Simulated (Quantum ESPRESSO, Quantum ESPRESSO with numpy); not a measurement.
# CdF2: |S| of electrons against n = N_ionised, fitted and tested on a withheld row

System: CdF2, 1 Cd and 2 F in the cell, space group Fm-3m. Cell as run: a = 3.753, b = 3.753, c = 3.753 Å, angles 60.0, 60.0, 60.0°, 3 atoms. From the study “What limits the mobility in CdF2”.

Method: DFT LDA, scalar-relativistic, plane waves, GBRV ultrasoft pseudopotentials (Quantum ESPRESSO 7.5). Settings shared by all rows: cutoff 45 Ry, fixed occupations. The continuum model cannot tell whether a carrier traps itself on a few atoms, as holes do in many halides and oxides. Two models stand side by side: the polaron model dresses the carrier and counts polar modes alone, while the relaxation-time model keeps the bare mass and adds acoustic and impurity scattering, so their mobilities need not agree. Hellwarth's formula also reads low where kT is well under the phonon energy, by about 3kT/2ħω. These are closed-form models on parabolic, isotropic bands, good for trends.

Parabolic valleys; elastic rates added, polar scattering with in-scattering (Rode's ladder).

Results; the value marked ? is withheld:

| n = N_ionised (cm⁻³) | \|S\| of electrons (μV/K) |
| --- | --- |
| 1.000e15 | 908 |
| 1.000e16 | 711 |
| 1.000e17 | ? |
| 1.000e18 | 328 |
| 1.000e19 | 159 |
| 1.000e20 | 51 |

Fit the rows given and predict the |S| of electrons at n = N_ionised = 1.000e17 cm⁻³.

**Law.** For a non-degenerate semiconductor the Seebeck coefficient moves by (k/e) ln 10 = 198 μV/K for each decade of carriers, a straight line in log10 n. Only rows with |S| over 200 μV/K (a picked bound, near the onset of degeneracy) and past any maximum of |S| are used. In symbols, S = c0 + c1 log10 n, with |S| of electrons in μV/K.

**Fit.** Least squares on 3 rows: the means are 16.3333 for log10 n and 649 for the value; the sums about the means are Sxx = 4.66667 and Sxy = -901. So c1 = Sxy/Sxx = -193.07 and c0 = 649 − c1 × 16.3333 = 3802.5.

| n = N_ionised (cm⁻³) | log10 n | computed | fit | computed − fit |
| --- | --- | --- | --- | --- |
| 1.000e15 | 15 | 908 | 906.5 | 1.5 |
| 1.000e16 | 16 | 711 | 713.4 | -2.4 |
| 1.000e18 | 18 | 328 | 327.2 | 0.8 |

The slope is -193 μV/K a decade, 97 % of the non-degenerate 198.

**Prediction.** At n = N_ionised = 1.000e17 cm⁻³, log10 n = 17, so the law predicts 520.3 μV/K. The computed value is 516 μV/K, 4.3 below the prediction (0.8 % of it). The row lies between fitted rows, so this is an interpolation.

Wall times in the study that this comes from, which may hold more runs than are used here (LDA, CdF2, 3 atoms, cutoff 45 Ry), on shared hosts:

| program | run | k-mesh | dense mesh | hardware | runs | wall time |
| --- | --- | --- | --- | --- | --- | --- |
| Quantum ESPRESSO's pw.x | SCF | 6×6×6 | – | 4 MPI ranks of Arm Neoverse V2 | 6 | 2 to 3.1 s each |
| Quantum ESPRESSO's pw.x | cell relaxation | 6×6×6 | – | 4 MPI ranks of Arm Neoverse V2 | 1 | 8 s |
| Quantum ESPRESSO's pw.x | states at fixed density | 18×18×18 | 18×18×18 | 4 MPI ranks of Arm Neoverse V2 | 1 | 15 s |
| Quantum ESPRESSO's pw.x | bands at fixed density | – | – | 4 MPI ranks of Arm Neoverse V2 | 10 | 1 to 13 s each |
| Quantum ESPRESSO's pw.x | relaxation of atoms | 6×6×6 | – | 4 MPI ranks of Arm Neoverse V2 | 2 | 10 to 12 s each |
| Quantum ESPRESSO's ph.x | phonons by linear response | 6×6×6 | – | 4 MPI ranks of Arm Neoverse V2 | 1 | 33 s |
| Quantum ESPRESSO's dynmat.x | zone-centre modes, IR and Raman | 6×6×6 | – | 1 thread of Arm Neoverse V2 | 2 | 0.47 s each |

Each time is that of one step. Some steps read the files of earlier runs, which need not all be listed here.

[Hosts, paths, dates, database ids (printed as entryN), source tags and the programs' standing remarks are cut or masked in the printed files.]
